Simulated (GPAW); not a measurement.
**NH4Br (P-43m): changed settings of a GW run in GPAW**

What do changed inputs do to GW on NH4Br (P-43m)?

Method: LDA and many-body steps on it, plane waves, in GPAW 26.7.0.

## (1) The starting structure

Symmetry: P-43m, No. 215, cubic system. Conventional cell: a = 4.000 Å, b = 4.000 Å, c = 4.000 Å, α = 90.00°, β = 90.00°, γ = 90.00°. Nearest to H lie 1 N at 1.03 Å. Nearest to Br lie 4 H at 2.44 Å. Nearest to N lie 4 H at 1.03 Å. Farther neighbours and most contacts between anions are not listed.

As a file:

```xyz
6
Lattice="4.0000 0.0000 0.0000 0.0000 4.0000 0.0000 0.0000 0.0000 4.0000" Properties=species:S:1:pos:R:3 pbc="T T T"
H     0.5920    0.5920    0.5920
H     0.5920    3.4080    3.4080
H     3.4080    3.4080    0.5920
H     3.4080    0.5920    3.4080
Br    2.0000    2.0000    2.0000
N     0.0000    0.0000    0.0000
```

The cell and positions come from the Crystallography Open Database and are kept as given unless a step says otherwise.

## (2) Base

This step: GPAW 26.7.0; G0W0 on LDA, plane waves, PAW.

Now the one-shot GW correction: screening in the RPA, then the self-energy of the levels asked for.

Input file run.py:

```python
import json
import numpy as np
from gpaw.mpi import world
from gpaw.response.g0w0 import G0W0

gw = G0W0('full.gpw',
    filename='gw',
    kpts=[0, 7],
    bands=(6, 10),
    ecut=60,
    nbands=67,
    integrate_gamma='WS',
    ppa=True)
gw.calculate()
res = {mode: {k: v for k, v in r.items() if k != 'sigma_eskwn'}
       for mode, r in gw.all_results.items()}

if world.rank == 0:
    with open('result.json', 'w') as f:
        json.dump(res, f, default=lambda x: x.tolist())
```

Command:

```bash
$ mpirun -n 4 gpaw python run.py
```

Numbers of over 12 decimals in the logs are rounded to 6 here.

Log:

```text
Using integrator: PointIntegrator
FrequencyGridDescriptor(from 0.000+0.000j to 0.000+27.211j eV, 2 points)
Nonperiodic BCs:  [False False False]
Using integrator: PointIntegrator
FrequencyGridDescriptor(from 0.000+0.000j to 0.000+27.211j eV, 2 points)
Nonperiodic BCs:  [False False False]
  ___  _ _ _
 |   || | | |
 | | || | | |
 |__ ||_____|
 |___|

BZ k-points: Symmetries present (total): 24

  [... matrices ...]
64 k-points: 4 x 4 x 4 Monkhorst-Pack grid + [1/8,1/8,1/8]
10 k-points in the irreducible part of the Brillouin zone
       k-points in crystal coordinates                weights
   0:     0.00000000    0.00000000    0.00000000          1/64
   1:     0.25000000    0.00000000    0.00000000          6/64
   2:     0.25000000    0.25000000    0.00000000         12/64
   3:     0.25000000    0.25000000    0.25000000          8/64
   4:     0.50000000    0.00000000    0.00000000          3/64
   5:     0.50000000    0.25000000    0.00000000         12/64
   6:     0.50000000    0.25000000    0.25000000         12/64
   7:     0.50000000    0.50000000    0.00000000          3/64
   8:     0.50000000    0.50000000    0.25000000          6/64
   9:     0.50000000    0.50000000    0.50000000          1/64

Distributing spins, k-points and bands (1 x 2 x 4) over 4 processes
Number of blocks: 1

Quasi particle states:
k-points (IBZ indices): [0, 7]
Band range: (6, 10)
  [... matrices ...]
Computational parameters:
Plane wave cut-off: 60 eV
Number of bands: 67
Coulomb cutoff: None
Broadening: 0.1 eV

fxc modes: GW
Kernel: RPA
Using Godby-Needs plasmon-pole approximation:
  Fitting energy: i*E0, E0 = 1.000 Hartree
Summing all q:

Calculating screened Coulomb potential
No Coulomb truncation
FrequencyGridDescriptor(from 0.000+0.000j to 0.000+27.211j eV, 2 points)
Removing empty qpoint cache files...

Calculating chi0 body with:
    Ground state adapter containing:
    Number of spins: 1
    Number of kpoints: 64
    Number of irreducible kpoints: 10
    Number of completely occupied states: 8
    Number of partially occupied states: 8
    Occupied states memory: 1.6875 M / cpu

    Linear response parametrization:
    q_c: [0.0, 0.0, 0.0]
    Number of frequency points: 2
    Planewave cutoff: 60.0
    Number of bands: 67
    Number of planewaves: 81
    Broadening (eta): 1e-06
    comm.size: 4
    kncomm.size: 4
    blockcomm.size: 1

    Memory estimate of potentially large arrays:
        chi0_wGG: 0.200226 M / cpu
Integrating chi0 body.

Symmetries of q_c:
    Direct symmetries (Uq -> q): 24
    Indirect symmetries (TUq -> q): 24
In total 48 allowed symmetries.

  [... matrices ...]
10 groups of equivalent kpoints. 84.375% reduction.

Integral kind: response function
Integrating chi0 head and wings.

Symmetries of q_c:
    Direct symmetries (Uq -> q): 24
    Indirect symmetries (TUq -> q): 24
In total 48 allowed symmetries.

  [... matrices ...]
10 groups of equivalent kpoints. 84.375% reduction.

Integral kind: response function wings

Calculating chi0 body with:
    Ground state adapter containing:
    Number of spins: 1
    Number of kpoints: 64
    Number of irreducible kpoints: 10
    Number of completely occupied states: 8
    Number of partially occupied states: 8
    Occupied states memory: 1.6875 M / cpu

    Linear response parametrization:
[... the further q-points ...]

Results:
f:      Occupation numbers
eps:     KS-eigenvalues [eV]
vxc:     KS vxc [eV]
exx:     Exact exchange [eV]
sigma:   Self-energies [eV]
dsigma:  Self-energy derivatives
Z:       Renormalization factors
qp:      QP-energies [eV]

k-point 0 (0): (0.000, 0.000, 0.000)                GW
band       f     eps     vxc     exx   sigma  dsigma       Z      qp
                                                                   GW
   6   1.000   0.065 -16.198 -19.643   2.276  -0.217   0.821  -0.896
   7   1.000   0.065 -16.198 -19.643   2.276  -0.217   0.821  -0.896
   8   0.000   4.089 -11.082  -6.463  -3.148  -0.172   0.854   5.345
   9   0.000   6.782  -7.717  -3.217  -3.256  -0.164   0.859   7.851

k-point 1 (7): (0.500, 0.500, 0.000)                GW
band       f     eps     vxc     exx   sigma  dsigma       Z      qp
                                                                   GW
   6   1.000  -0.923 -15.196 -18.997   2.433  -0.223   0.818  -2.042
   7   1.000   0.152 -16.186 -19.629   2.251  -0.218   0.821  -0.827
   8   0.000   5.575  -9.597  -4.924  -3.246  -0.171   0.854   6.794
   9   0.000   6.490 -10.072  -5.079  -3.286  -0.173   0.853   7.946
```

It took 20 s on 4 MPI ranks of Arm Neoverse V1, shared host; peak memory 1.1 GiB.

Numbers from this step:

| Item | Value |
| --- | --- |
| G0W0 gap on the points computed | 6.171 eV |
| least direct G0W0 gap on the computed points | 6.241 eV |
| Z at the valence top | 0.8213 |
| Z at the conduction bottom | 0.8535 |
| starting gap on the mesh | 3.937 eV |
| k of the valence top | 0.5, 0.5, 0 |
| k of the conduction bottom | 0, 0, 0 |

The gap on the mesh goes from 3.94 eV to 6.17 eV, a correction of +2.23 eV.

## (3) Fewer bands

run.py, as its differences from that of step 2:

```diff
@@ -9,4 +9,4 @@
     bands=(6, 10),
-    ecut=60,
-    nbands=67,
+    ecut=80,
+    nbands=12,
     integrate_gamma='WS',
```

Command:

```bash
$ mpirun -n 4 gpaw python run.py
```

Log:

```text
Using integrator: PointIntegrator
FrequencyGridDescriptor(from 0.000+0.000j to 0.000+27.211j eV, 2 points)
Nonperiodic BCs:  [False False False]
Using integrator: PointIntegrator
FrequencyGridDescriptor(from 0.000+0.000j to 0.000+27.211j eV, 2 points)
Nonperiodic BCs:  [False False False]
  ___  _ _ _
 |   || | | |
 | | || | | |
 |__ ||_____|
 |___|

BZ k-points: Symmetries present (total): 24

  [... matrices ...]
64 k-points: 4 x 4 x 4 Monkhorst-Pack grid + [1/8,1/8,1/8]
10 k-points in the irreducible part of the Brillouin zone
       k-points in crystal coordinates                weights
   0:     0.00000000    0.00000000    0.00000000          1/64
   1:     0.25000000    0.00000000    0.00000000          6/64
   2:     0.25000000    0.25000000    0.00000000         12/64
[...]
8:     0.50000000    0.50000000    0.25000000          6/64
   9:     0.50000000    0.50000000    0.50000000          1/64

Distributing spins, k-points and bands (1 x 2 x 4) over 4 processes
Number of blocks: 1

Quasi particle states:
k-points (IBZ indices): [0, 7]
Band range: (6, 10)
  [... matrices ...]
Computational parameters:
Plane wave cut-off: 80 eV
Number of bands: 12
Coulomb cutoff: None
Broadening: 0.1 eV

fxc modes: GW
Kernel: RPA
Using Godby-Needs plasmon-pole approximation:
  Fitting energy: i*E0, E0 = 1.000 Hartree
Summing all q:

Calculating screened Coulomb potential
No Coulomb truncation
FrequencyGridDescriptor(from 0.000+0.000j to 0.000+27.211j eV, 2 points)
Removing empty qpoint cache files...

Calculating chi0 body with:
    Ground state adapter containing:
    Number of spins: 1
    Number of kpoints: 64
    Number of irreducible kpoints: 10
    Number of completely occupied states: 8
    Number of partially occupied states: 8
[...]
Number of frequency points: 2
    Planewave cutoff: 80.0
    Number of bands: 12
    Number of planewaves: 93
    Broadening (eta): 1e-06
    comm.size: 4
    kncomm.size: 4
    blockcomm.size: 1

    Memory estimate of potentially large arrays:
        chi0_wGG: 0.263947 M / cpu
Integrating chi0 body.

Symmetries of q_c:
    Direct symmetries (Uq -> q): 24
    Indirect symmetries (TUq -> q): 24
In total 48 allowed symmetries.

  [... matrices ...]
10 groups of equivalent kpoints. 84.375% reduction.

Integral kind: response function
Integrating chi0 head and wings.

Symmetries of q_c:
    Direct symmetries (Uq -> q): 24
    Indirect symmetries (TUq -> q): 24
In total 48 allowed symmetries.

  [... matrices ...]
10 groups of equivalent kpoints. 84.375% reduction.

Integral kind: response function wings

Calculating chi0 body with:
    Ground state adapter containing:
    Number of spins: 1
    Number of kpoints: 64
    Number of irreducible kpoints: 10
    Number of completely occupied states: 8
    Number of partially occupied states: 8
    Occupied states memory: 1.6875 M / cpu

    Linear response parametrization:
[... the further q-points ...]

Results:
f:      Occupation numbers
eps:     KS-eigenvalues [eV]
vxc:     KS vxc [eV]
exx:     Exact exchange [eV]
sigma:   Self-energies [eV]
dsigma:  Self-energy derivatives
Z:       Renormalization factors
qp:      QP-energies [eV]

k-point 0 (0): (0.000, 0.000, 0.000)                GW
band       f     eps     vxc     exx   sigma  dsigma       Z      qp
                                                                   GW
   6   1.000   0.065 -16.198 -19.643   2.585  -0.197   0.836  -0.654
   7   1.000   0.065 -16.198 -19.643   2.584  -0.197   0.835  -0.656
   8   0.000   4.089 -11.082  -6.463  -1.580  -0.145   0.873   6.744
[...]
k-point 1 (7): (0.500, 0.500, 0.000)                GW
band       f     eps     vxc     exx   sigma  dsigma       Z      qp
                                                                   GW
[...]
8   0.000   5.575  -9.597  -4.924  -1.599  -0.136   0.880   8.280
   9   0.000   6.490 -10.072  -5.079  -1.364  -0.127   0.888   9.711
```

Elapsed: 9.2 s, on 4 MPI ranks; peak memory 1.3 GiB.

This step gave:

| Item | Value |
| --- | --- |
| G0W0 gap on the points computed | 7.330 eV |
| least direct G0W0 gap on the computed points | 7.398 eV |
| Z at the valence top | 0.8364 |
| Z at the conduction bottom | 0.8734 |
| starting gap on the mesh | 3.937 eV |
| k of the valence top | 0.5, 0.5, 0 |
| k of the conduction bottom | 0, 0, 0 |

## (4) Correction for sheets without truncation

run.py, as its differences from that of step 3:

```diff
@@ -10,5 +10,6 @@
     ecut=80,
-    nbands=12,
-    integrate_gamma='WS',
-    ppa=True)
+    nbands=103,
+    integrate_gamma='sphere',
+    ppa=True,
+    q0_correction=True)
 gw.calculate()
```

Command:

```bash
$ mpirun -n 4 gpaw python run.py
```

Log:

```text
Using integrator: PointIntegrator
FrequencyGridDescriptor(from 0.000+0.000j to 0.000+27.211j eV, 2 points)
Nonperiodic BCs:  [False False False]
Using integrator: PointIntegrator
FrequencyGridDescriptor(from 0.000+0.000j to 0.000+27.211j eV, 2 points)
Nonperiodic BCs:  [False False False]

--- the script ended with ---
AssertionError
```

Wall time 12 s (4 MPI ranks); peak memory 0.56 GiB.

The run stopped with an error after 12 s.

The fault put into this input: correction for sheets without truncation.

## (5) Side by side

Times are wall times on 4 MPI ranks of Arm Neoverse V1, shared host, good to a factor of about two.

```csv
run,mesh,bands,screening cutoff (eV),DFT gap (eV),gap on the mesh (eV),direct (eV),time
base,4×4×4,67,60,3.937,6.171,6.241,20 s
fewer bands,4×4×4,12,80,3.937,7.330,7.398,9.2 s
```

## (6) Summary of results

- base: 6.171 eV
- fewer bands: 7.330 eV
- known limits: not at the basis limit; no spin-orbit coupling; coarse k mesh

In words: Fewer bands: +1.159 eV against base (keys changed: ecut_chi and nbands; the shift is their joint effect). Bands and cutoff are finite, so the gap is not at the basis limit. The miss can reach some tenths of an eV and take either sign; the mesh is an error of its own. These stock PAW sets were not made for GW; the filled d or f shell of Br lies in the frozen core, which bears on start and correction. In the G0W0 runs levels were corrected at 2 k points alone, so a gap called «on the mesh» is the least over those, and an edge elsewhere would be missed. The 4×4×4 mesh is coarse for this cell, which bears on the long-range parts of exchange and screening. The many-body steps are scalar-relativistic: spin-orbit coupling is not in them.

[Paths, hosts, dates, memory and timing lines, banners, echoed tables and standing remarks are left out of the program output.]

[Logs are printed without paths, hosts, clocks, repeated set-up lines and the standing remarks that a program may print on its own settings, such as how far it seeks lower states.]

[Runs of the session that timed out or met a known fault of the program may be left out.]

[Hosts, paths, dates, database ids (printed as entryN), source tags and the programs' standing remarks are cut or masked in the printed files.]
